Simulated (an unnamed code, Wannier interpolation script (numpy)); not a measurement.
# MnPd: Hall response at cheaper and tighter settings, part 3 of 3

Cheaper and tighter settings are run for MnPd. Which results move, and what do they cost?

unnamed code; PBE, plane waves, spinors with spin–orbit coupling; Wannier interpolation.

So far. Step 8 (Self-consistent run, the unnamed code): The run ends ferromagnetic, in the typed pattern. Step 8 (Self-consistent run, the unnamed code): Against the run before, the free energy moves by -46 meV an atom.

## (10) Berry-phase sums

Level of this step: Wannier interpolation of PBE plane-wave DFT on spinors with spin-orbit coupling, norm-conserving fully relativistic potentials; rigid bands, intrinsic parts; majority spin along the axis (Wannier interpolation script (numpy)).

The script again builds its own model from the overlaps and sums it.

berry.in reads:

```
seed = w
model = projections
fermi_energy = 17.42413
temperature = 100
threads = 2
electrons = 17
moments = -0.000 -0.000 3.695  -0.000 0.000 0.369
meshes = 18 18 15  36 36 30  54 54 45
reduce_mesh = true
outer_window = 9.36 57.89
frozen_window = 9.36 21.42
subspace_iterations = 15
spread_steps = 150
start = atomic
broadening = 0.2
plane = -0.0 -0.5 -0.5  0 1 0  0 0 1
plane_points = 61
node_window = 0.2
node_mesh = 14
tight_binding_limit = true
bands_file = bands.tsv
path = 0 0 0  0 0.5 0  0.5 0.5 0  0 0 0  0 0 0.5  0 0.5 0.5
check_window = 1.5
```

The run is started by

```sh
> python berry.py berry.in
```

What it wrote:

```text
Wannier interpolation of Berry-phase quantities

 bands 85, functions 36, k-points 180 (6 6 5), neighbours 6
 states in the outer window: 60 to 68; frozen: 20 to 24
 subspace: Omega_I = 26.1183 A^2 after 15 iterations; least singular value of the projections 4.85e-02; spread descent 22 steps; share on the trial orbitals 0.9912
 total spread 42.6082 A^2
   n      centre (A)                     spread (A^2)
   1    0.0000    0.0000    0.0000     1.5908
   2    0.0000    0.0000    0.0000     1.6625
   3    0.0000    0.0000    0.0000     1.8546
   4    0.0000    0.0000    0.0000     1.9966
   5    0.0000    0.0000    0.0000     1.8111
   6    0.0000    0.0000    0.0000     1.9336
[...]
sums are averaged over 16 operations of the point group (8 with time reversal)
 Fermi level of the model for 17 electrons at 100 K: 17.5123 eV (+88 meV from the typed one)

 bands on the path within 1.5 eV of the Fermi level: miss against the run's own, r.m.s. 5.3 meV, largest 35 meV (859 levels)
 model ready after 18 s

 anomalous Hall conductivity at the Fermi level (S/cm)
   mesh            T = 0: yz          zx          xy    |  T: yz          zx          xy       seconds   points summed
   18   18   15          0.0         0.0      -129.8  |         0.0         0.0      -162.3       6.6      4860
   36   36   30          0.0         0.0      -347.4  |         0.0         0.0      -288.0       9.4      7200
   54   54   45          0.0         0.0      -369.0  |         0.0         0.0      -337.2      17.5     13500
 mesh 18 18 15: spin Hall z:xy x:yz y:zx     -16.5     684.1     -73.9; orbital     533.2     392.2    1239.5; Nernst   0.000   0.000   0.510
 mesh 36 36 30: spin Hall z:xy x:yz y:zx      -4.3      57.4    -109.5; orbital     629.8     498.9    1190.4; Nernst   0.000   0.000  -2.925
 mesh 54 54 45: spin Hall z:xy x:yz y:zx      31.6     225.0    -100.9; orbital     618.2     270.6    1265.9; Nernst   0.000   0.000  -1.593
 without the off-diagonal position elements, mesh 36 36 30, at T:         0.0         0.0      -285.4
 largest part removed by the averaging on the shifted mesh 18 18 15 (noise of model and mesh): ahc 16, shc 616, ohc 131

 at the Fermi level, T = 100 K: states below 16.999, density of states 0.886 /eV a cell
 anomalous Nernst conductivity yz zx xy (A/(m K)):     0.000     0.000    -1.593
 plasma energies xx yy zz (eV):    5.694    5.694    7.244
 spin moment of the model (muB):    0.000    0.000    4.386
 orbital moment about the atoms (muB):   0.0000   0.0000   0.0455
 spin Hall conductivity ((hbar/e) S/cm); rows current, columns field
   x         0.0        0.0        0.0
             0.0        0.0      225.0
             0.0      100.9        0.0
   y         0.0        0.0     -225.0
             0.0        0.0        0.0
          -100.9        0.0        0.0
   z         0.0       31.6        0.0
           -31.6        0.0        0.0
             0.0        0.0        0.0
 orbital (atom-centred) Hall conductivity ((hbar/e) S/cm); rows current, columns field
   x         0.0        0.0        0.0
             0.0        0.0      270.6
             0.0    -1265.9        0.0
   y         0.0        0.0     -270.6
             0.0        0.0        0.0
          1265.9        0.0        0.0
   z         0.0      618.2        0.0
          -618.2        0.0        0.0
             0.0        0.0        0.0
[...]
curvature map on 61 x 61 points: largest |Omega| x y z (A^2)        0.0       12.2     1073.1

 touching points of neighbouring bands within 0.2 eV: 21 found (10 s; the search isn't exhaustive)
    k (fractional)              lower band  E-EF (eV)  Chern number
   0.5000   0.5000  -0.3500       17      -0.193       +1
   0.4459  -0.3590   0.0000       16       0.041 line or unresolved
  -0.3590   0.4459   0.0000       16       0.041 line or unresolved
   0.5000  -0.1948   0.3942       16      -0.192 line or unresolved
  -0.1948   0.5000   0.3942       16      -0.192 line or unresolved
   0.4520   0.3670   0.0000       16       0.173 line or unresolved
   0.3670   0.4520   0.0000       16       0.173 line or unresolved
  -0.5000  -0.1948  -0.3942       16      -0.192 line or unresolved
  -0.1948  -0.5000  -0.3942       16      -0.192 line or unresolved
   0.1948   0.5000   0.3942       16      -0.192 line or unresolved
   0.5000   0.1948   0.3942       16      -0.192 line or unresolved
  -0.5000   0.1948  -0.3942       16      -0.192 line or unresolved
   0.1948  -0.5000  -0.3942       16      -0.192 line or unresolved
   0.5000   0.0000   0.4139       17      -0.066       +1
   0.0000   0.5000   0.4139       17      -0.066       +1
   0.0000  -0.5000  -0.4139       17      -0.066       -1
  -0.5000   0.0000  -0.4139       17      -0.066       -1
  -0.0320   0.4557  -0.5000       17      -0.168 line or unresolved
   0.4557  -0.0320  -0.5000       17      -0.168 line or unresolved
  -0.0315   0.4524  -0.5000       17      -0.181 line or unresolved
   0.4524  -0.0315  -0.5000       17      -0.181 line or unresolved

 done after 74 s
```

The job ended after 74 s (2 threads of Arm Neoverse V2, shared host; peak memory 0.66 GiB).

Counting electrons on the dense mesh moves the Fermi energy by +88 meV from the typed one; the mesh and smearing of the self-consistent run and the miss of the model all enter. All sums of the script use the moved value.

The model follows the run's bands within 1.5 eV of the Fermi energy to 5.3 meV r.m.s. and 35 meV at worst, inside the 50 and 400 meV that were set as limits.

On the meshes from coarse to fine the Hall conductivity along the spin axis at 100 K reads -162, -288 and -337 S/cm. The last step changes it by about 15 %, so the sum is not converged.

On the meshes from coarse to fine the spin Hall component z:xy at 100 K reads -16, -4 and 32 (hbar/e) S/cm. The last step changes it by about 114 %, so the sum is not converged.

## (11) Trends

| run | Hall conductivity along the spin axis (S/cm) | spin Hall conductivity ((hbar/e) S/cm) | miss along the path near the Fermi energy, r.m.s. (eV) | core-minutes |
| --- | --- | --- | --- | --- |
| 910 eV, SCF 6×6×5, Wannier 4×4×3 | -244 | 26 | 0.0258 | 6.2 |
| 1040 eV, SCF 7×7×6, Wannier 5×5×4 | -350 | 22 | 0.0171 | 9.1 |
| 1310 eV, SCF 9×9×8, Wannier 6×6×5 | -337 | 32 | 0.00531 | 17 |

The runs together. The anomalous Hall conductivity by shift of the Fermi energy, zero at the neutral filling:

| shift of the Fermi energy (eV) | 910 eV, SCF 6×6×5, Wannier 4×4×3 (S/cm) | 1040 eV, SCF 7×7×6, Wannier 5×5×4 (S/cm) | 1310 eV, SCF 9×9×8, Wannier 6×6×5 (S/cm) |
| --- | --- | --- | --- |
| -1.50 | -860 | -1094 | -1331 |
| -1.40 | -1418 | -1940 | -2170 |
| -1.30 | -2924 | -3459 | -3494 |
| -1.20 | -2765 | -2324 | -2342 |
| -1.10 | -1872 | -1582 | -1552 |
| -1.00 | -1290 | -1408 | -1369 |
| -0.90 | -1349 | -1333 | -1250 |
| -0.80 | -1043 | -278 | -465 |
| -0.65 | -270 | -242 | -171 |
| -0.55 | -421 | -256 | -229 |
| -0.45 | -314 | -282 | -280 |
| -0.35 | -311 | -378 | -344 |
| -0.25 | -258 | -310 | -344 |
| -0.15 | -41.4 | -339 | -389 |
| -0.05 | -378 | -323 | -342 |
| 0.00 | -244 | -350 | -337 |
| 0.05 | -292 | -366 | -190 |
| 0.15 | -306 | -320 | -306 |
| 0.25 | -147 | -354 | -49.3 |
| 0.35 | -394 | -408 | -369 |
| 0.45 | -354 | -341 | -421 |
| 0.55 | -941 | -440 | -385 |
| 0.65 | -486 | -403 | -479 |
| 0.80 | 540 | 274 | 70.6 |
| 0.90 | -52 | 401 | 195 |
| 1.00 | -1110 | -207 | -795 |
| 1.10 | -748 | -642 | -604 |
| 1.20 | -74.9 | -206 | -240 |
| 1.30 | -204 | -249 | -10.5 |
| 1.40 | -157 | -166 | -140 |
| 1.50 | -544 | -383 | -197 |

## (12) What came out

| Quantity | Value |
| --- | --- |
| Hall conductivity along the spin axis, 910 eV, SCF 6×6×5, Wannier 4×4×3 | -244 S/cm, in doubt |
| Hall conductivity along the spin axis, 1040 eV, SCF 7×7×6, Wannier 5×5×4 | -350 S/cm, in doubt |
| Hall conductivity along the spin axis, 1310 eV, SCF 9×9×8, Wannier 6×6×5 | -337 S/cm, in doubt |

From the first to the last of the runs compared the Hall conductivity along the spin axis goes from -244 to -337 S/cm, at 2.7 times the cost; the last two runs differ by about 13, less than the last mesh step of their own sums (49), so at the Fermi energy no effect of these settings is shown. In doubt for 910 eV, SCF 6×6×5, Wannier 4×4×3: the Hall value (not converged in the mesh; on the coarsest mesh the averaging over the point group removed a part that isn't small against it) and the spin Hall value (not converged in the mesh; on the coarsest mesh the averaging over the point group removed a part that isn't small against it). In doubt for 1040 eV, SCF 7×7×6, Wannier 5×5×4: the Hall value (on the coarsest mesh the averaging over the point group removed a part that isn't small against it) and the spin Hall value (on the coarsest mesh the averaging over the point group removed a part that isn't small against it). In doubt for 1310 eV, SCF 9×9×8, Wannier 6×6×5: the Hall value (not converged in the mesh) and the spin Hall value (not converged in the mesh; on the coarsest mesh the averaging over the point group removed a part that isn't small against it). The key l_leaves_out is set in some of the runs alone, so the orbital Hall values in their logs rest on different operators. The spin Hall value goes 26? → 22? → 32? (? marks a value in doubt). The net moment goes 4.28 → 4.39 → 4.40 μB, and the miss along the path 26 → 17 → 5.3 meV. Only the intrinsic part is computed; wherever there are carriers, scattering adds side-jump and skew parts of either sign. The typed magnetic state was kept; it was not shown to be the lowest, and a real sample may order otherwise.

[Logs and program files are shortened in this print: banners, set-up blocks, solver, clock and traceback lines can be left out without a mark of their own.]

[Logs are printed without paths, hosts, clocks, repeated set-up lines and the standing remarks that a program may print on its own settings, such as how far it seeks lower states.]

[Hosts, paths, dates, database ids (printed as entryN), source tags and the programs' standing remarks are cut or masked in the printed files.]

[Where a cell is said to come from a database of computed structures, the database is the Materials Project.]

[Lattice constants of own cells that a recipe calls measured were typed without a cited source.]
